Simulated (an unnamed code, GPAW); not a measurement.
**Energy-loss spectra of MgSe (model structure) at finite momentum**

What would EELS show for MgSe (model structure) at finite q? The cell was made here by substitution or stacking, whether or not such a phase is known. The cell is first relaxed with the unnamed code.

Program: GPAW 26.7.0. Level of theory: DFT, PBE, plane-wave PAW (GPAW data sets), scalar-relativistic, RPA, finite momentum transfer. Results are calculated unless marked as measured.

Report form: the programs' logs are mostly left out.

### 1. The starting structure

The cell holds 4 atoms: 2 Se and 2 Mg. Its edges and angles: a = 4.398 Å, b = 4.398 Å, c = 30.203 Å, α = 90.0°, β = 90.0°, γ = 90.0°. All Zn replaced by Mg in a single layer of ZnSe. Vacuum lies along c. The height across the vacuum is the one that the program set for its solve, not the one typed.

### 2. Relaxation

Spectra hang on bond lengths, so the cell is first brought to its minimum.

This step: DFT, PBE, plane-wave PAW, default files, scalar-relativistic, relaxation (unnamed code).

Input file input.yaml:

```yaml
crystal:
  lattice:
    - [4.39795698, 0.0, 0.0]
    - [0.0, 4.39795698, 0.0]
    - [0.0, 0.0, 18.9900116]
  atoms:
    - { symbol: Se, position: [0.0, 0.0, 0.41571124] }
    - { symbol: Se, position: [0.5, 0.5, 0.58428876] }
    - { symbol: Mg, position: [0.0, 0.5, 0.5] }
    - { symbol: Mg, position: [0.5, 0.0, 0.5] }
  periodic: [true, true, false]
kpoints:
  mp_grid: { grid: [5, 5, 1] }
scf:
  occupations: { method: fermi_dirac, width: 0.05 }
hamiltonian:
  xc: pbe
output:
  forces: true
  stress: true
  write_density: true
  write_potential: true
  elf: true
  volumetric_format: npy
relax:
  f_tol: 0.02
  max_steps: 50
  cell: {}
```

Run with:

```console
> dft run input.yaml --threads 1 --pin off --max-ram 4096MiB --backend cpu --events-out ev --progress --plain --runs-dir out
```

The job ended after 33 s (1 thread of Arm Neoverse V2, shared host; peak memory 0.71 GiB).

With the open boundary the program solves in a cell lengthened to 30.2 Å along the normal; volumes below are of that cell.

The steps of the relaxation:

| step | energy less that of the first step (eV) | largest force component (eV/Å) | volume (Å³) |
| --- | --- | --- | --- |
| 1 | 0.0000 | 1.2450 | 584.18 |
| 2 | -0.2640 | 0.0955 | 585.48 |
| 3 | -0.2869 | 0.0310 | 598.90 |
| 4 | -0.2987 | 0.0145 | 617.41 |
| 5* | -0.2989 | 0.0145 | 617.41 |

Relaxation steps marked * repeat the geometry before them on a plane-wave basis chosen anew for their cell, so energy and pressure can jump there.

Forces are held to the 16 operations that the run works with; a distortion that breaks them can't arise in this run.

| cell as run | before | after | change |
| --- | --- | --- | --- |
| a (Å) | 4.398 | 4.521 | +2.8 % |
| b (Å) | 4.398 | 4.521 | +2.8 % |

The atoms that moved most (Å, along periodic axes as changes of fractional coordinates times the final cell, across vacuum about the mean position):

| atom | dx | dy | dz | length |
| --- | --- | --- | --- | --- |
| Se1 | 0.000 | 0.000 | 0.275 | 0.275 |
| Se2 | 0.000 | 0.000 | -0.275 | 0.275 |

The relaxed structure:

```xyz
4
Lattice="4.5213 0.0000 0.0000 0.0000 4.5213 0.0000 0.0000 0.0000 30.2026" Properties=species:S:1:pos:R:3
Se    0.0000    0.0000    8.1690
Se    2.2607    2.2607   10.8210
Mg    0.0000    2.2607    9.4950
Mg    2.2607    0.0000    9.4950
```

The relaxation ends with a largest force component of 0.015 eV/Å.

### 3. Ground state

The self-consistent density comes first; it also tells whether there is a gap, which decides the occupations and the need for a Drude term.

This step: DFT, PBE, plane-wave PAW (GPAW data sets), scalar-relativistic, ground state (GPAW 26.7.0).

The cell differs from the one that the last finished run ended in (c 30.203 → 18.990 Å).

Input file gs.py:

```python
from ase import Atoms
from ase.dft.bandgap import bandgap
from gpaw import GPAW, PW, FermiDirac

atoms = Atoms(['Se', 'Se', 'Mg', 'Mg'],
              cell=[[4.521315177700, 0.000000000000, 0.000000000000],
                    [0.000000000000, 4.521315177700, 0.000000000000],
                    [0.000000000000, 0.000000000000, 18.990011600000]],
              scaled_positions=[[1.000000000000, 0.000000000000, 0.430172151800],
                                [0.500000000000, 0.500000000000, 0.569827848200],
                                [0.000000000000, 0.500000000000, 0.500000000000],
                                [0.500000000000, 1.000000000000, 0.500000000000]],
              pbc=[True, True, False])
atoms.calc = GPAW(mode=PW(400), xc='PBE', kpts={'size': (5, 5, 1), 'gamma': True},
                  occupations=FermiDirac(0.05), maxiter=150, txt='gs.txt')
print('energy (eV)', atoms.get_potential_energy())
print('Fermi level (eV)', atoms.calc.get_fermi_level())
print('valence electrons', atoms.calc.get_number_of_electrons())
print('gap (eV)', bandgap(atoms.calc, output=None)[0])
print('direct gap (eV)', bandgap(atoms.calc, direct=True, output=None)[0])
atoms.calc.write('gs.gpw')
```

Run with:

```console
> OMP_NUM_THREADS=1 python gs.py
```

This step gave:

| Property | Result |
| --- | --- |
| energy | -14.57 eV |
| Fermi energy | -2.820 eV |
| gap on the k-mesh | 3.356 eV |
| direct gap on the mesh | 3.628 eV |
| electrons | 32 |

There is a gap, 3.36 eV on this mesh (points off the mesh can give less).

### 4. Bands for the response

At the fixed density, many empty bands are solved on the mesh of the response, since the spectrum sums over them.

This step: DFT, PBE, plane-wave PAW (GPAW data sets), scalar-relativistic, bands at fixed density (GPAW 26.7.0).

Input file nscf.py:

```python
from ase.dft.bandgap import bandgap
from gpaw import GPAW, FermiDirac

calc = GPAW('gs.gpw').fixed_density(kpts={'size': (14, 14, 1), 'gamma': True}, nbands=79, convergence={'bands': 73},
                                    occupations=FermiDirac(0.001), txt='nscf.txt')
print('gap (eV)', bandgap(calc, output=None)[0])
print('direct gap (eV)', bandgap(calc, direct=True, output=None)[0])
print('top band over the Fermi level (eV)', min(calc.get_eigenvalues(kpt=k)[72] for k in range(len(calc.get_ibz_k_points()))) - calc.get_fermi_level())
calc.write('full.gpw', mode='all')
```

Run with:

```console
> OMP_NUM_THREADS=1 python nscf.py
```

Numbers from this step:

| Quantity | Value |
| --- | --- |
| gap on the k-mesh | 3.349 eV |

### 5. Loss at finite momentum

The inverse dielectric function at finite momentum is what electrons and inelastic X-rays measure.

This step: DFT, PBE, plane-wave PAW (GPAW data sets), scalar-relativistic, RPA, finite momentum transfer (GPAW 26.7.0).

Input file eels.py:

```python
import numpy as np
from gpaw.response.df import DielectricFunction

df = DielectricFunction('full.gpw', frequencies={'type': 'nonlinear', 'domega0': 0.03, 'omega2': 8},
                        ecut=80,
                        eta=0.1,
                        nbands=73,
                        truncation='2D',
                        txt='df.txt')
for i, q_c in enumerate([[0.0000000000, 0.0714285714, 0.0000000000], [0.0000000000, 0.2142857143, 0.0000000000], [0.0000000000, 0.3571428571, 0.0000000000], [0.0000000000, 0.5000000000, 0.0000000000]]):
    df.get_eels_spectrum(xc='RPA', q_c=np.array(q_c), filename=f'eels_{i}.csv')
```

Run with:

```console
> OMP_NUM_THREADS=1 python eels.py
```

Numbers from this step:

| Quantity | Value |
| --- | --- |
| centre of weight of the strongest loss peak in the window | 8.952 eV |

The loss function −Im 1/ε(q,E) has structure finer than the step of the table below, so its rows give means over 0.5 eV, whole bins alone (the curve runs from 0 to 17.2 eV). Peaks (eV: height): q = 0.10 Å⁻¹ 8.89: 1.94; q = 0.30 Å⁻¹ 9.96: 0.823, 11.10: 0.776; q = 0.50 Å⁻¹ 10.95: 0.480.

The momentum lies along (0.00, 1.00, 0.00); shown as far as the bands summed reach, 17 eV; for a sheet the height is as the program scales it. Loss function −Im 1/ε(q,E) against energy loss; means over each step:

| energy loss (eV) | q = 0.10 Å⁻¹ | q = 0.30 Å⁻¹ | q = 0.50 Å⁻¹ |
| --- | --- | --- | --- |
| 0.5 | 8.8e-4 | 3.9e-4 | 2.7e-4 |
| 1.0 | 0.00182 | 8.1e-4 | 5.5e-4 |
| 1.5 | 0.00294 | 0.00128 | 8.7e-4 |
| 2.0 | 0.00438 | 0.00186 | 0.00126 |
| 2.5 | 0.00651 | 0.00266 | 0.00178 |
| 3.0 | 0.0106 | 0.00399 | 0.00262 |
| 3.5 | 0.0356 | 0.00783 | 0.00509 |
| 4.0 | 0.117 | 0.0374 | 0.0204 |
| 4.5 | 0.185 | 0.0734 | 0.0426 |
| 5.0 | 0.198 | 0.0923 | 0.0732 |
| 5.5 | 0.359 | 0.127 | 0.0988 |
| 6.0 | 0.602 | 0.147 | 0.0977 |
| 6.5 | 0.612 | 0.205 | 0.106 |
| 7.0 | 0.597 | 0.214 | 0.129 |
| 7.5 | 0.650 | 0.213 | 0.129 |
| 8.0 | 0.852 | 0.265 | 0.178 |
| 8.5 | 1.34 | 0.382 | 0.244 |
| 9.0 | 1.76 | 0.537 | 0.322 |
| 9.5 | 1.23 | 0.726 | 0.401 |
| 10.0 | 0.742 | 0.790 | 0.414 |
| 10.5 | 0.590 | 0.698 | 0.423 |
| 11.0 | 0.465 | 0.720 | 0.448 |
| 11.5 | 0.335 | 0.561 | 0.428 |
| 12.0 | 0.286 | 0.467 | 0.391 |
| 12.5 | 0.294 | 0.402 | 0.354 |
| 13.0 | 0.273 | 0.374 | 0.365 |
| 13.5 | 0.246 | 0.366 | 0.353 |
| 14.0 | 0.211 | 0.315 | 0.323 |
| 14.5 | 0.204 | 0.286 | 0.334 |
| 15.0 | 0.225 | 0.325 | 0.314 |
| 15.5 | 0.199 | 0.279 | 0.332 |
| 16.0 | 0.182 | 0.274 | 0.326 |
| 16.5 | 0.172 | 0.257 | 0.302 |

### 6. Summary of results

```
centre of weight of the strongest loss peak in the window (loss at finite momentum, q = 0.10 per Å) : 8.95 eV
```

In words: At q = 0.10 Å⁻¹ the loss function has distinct maxima near 6.1 eV and 8.9 eV. Heights and fine structure depend on the k-mesh and the broadening typed. The window ends at 17 eV, and stronger loss can lie above it. Excitons are missing, and the PBE gap sets the onset of loss too low as a rule. Besides steps told in other documents, this task had 1 step that the program refused or didn't finish; those not told in a step above aren't shown.

[Machine, clock and banner lines and Python warnings are left out of the logs.]

[Logs are printed without paths, hosts, clocks, repeated set-up lines and the standing remarks that a program may print on its own settings, such as how far it seeks lower states.]

[Hosts, paths, dates, database ids (printed as entryN), source tags and the programs' standing remarks are cut or masked in the printed files.]
